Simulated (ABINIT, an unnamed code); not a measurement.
Entries from a set of simulations; values are calculated unless marked as measured.

```xyz
2
Lattice="0.000 2.764 2.764 2.764 0.000 2.764 2.764 2.764 0.000" Properties=species:S:1:pos:R:3 pbc="T T T" subject="GaAs (F-43m): modes at Γ and the response to a field" method="DFT LDA, scalar-relativistic, plane waves, HGH norm-conserving pseudopotentials" program="ABINIT 10.8.3" settings_of_one_run="cutoff 20 Ha, 6×6×6 k-mesh, nonlocal form spherical harmonics, fixed occupations, q point (0, 0, 0), field response on, tolvrs 1.00e-10" notes="The program’s warnings: Pseudopotential file pspxc: 1, not equal TO input ixc: 7 
. These are harmonic frequencies at zero temperature: anharmonic shifts and linewidths and thermal expansion are left out. The HGH files keep few electrons and have no core correction, which is cheap but rough for As and Ga." space_group_after_relaxation="F-43m" volume_per_atom="21.1 Å³" highest_optical_zone_centre_mode_no_lo_to_term="271.8 cm⁻¹" highest_mode_moved_by_the_lo_to_term="290.6 cm⁻¹" mean_high_frequency_dielectric_constant="12.3" largest_born_charge_in_size_third_of_the_trace="2.02 e" mean_static_dielectric_constant="14.1" imaginary_optical_modes_at_the_zone_centre_no_q_mesh_in_this_session="none"
Ga    0.000    0.000    0.000
As    1.382    1.382    1.382
```

Wall times in the study that this comes from, which may hold more runs than are used here (LDA, GaAs, 2 atoms), on shared hosts:

| program | run | k-mesh | cutoff | hardware | runs | wall time |
| --- | --- | --- | --- | --- | --- | --- |
| unnamed code | SCF | 6×6×6 | 1088.5 eV | 2 threads of Intel Xeon Platinum 8488C (Sapphire Rapids) | 1 | 1.9 s |
| unnamed code | cell relaxation | 8×8×8 | 1088.5 eV | 2 threads of Intel Xeon Platinum 8488C (Sapphire Rapids) | 1 | 37 s |

Each time is that of one step. Some steps read the files of earlier runs, which need not all be listed here.

[Host names and launcher messages were left out of these logs when they were recorded.]

[Logs are printed without paths, hosts, clocks, repeated set-up lines and the standing remarks that a program may print on its own settings, such as how far it seeks lower states.]

[Hosts, paths, dates, database ids (printed as entryN), source tags and the programs' standing remarks are cut or masked in the printed files.]
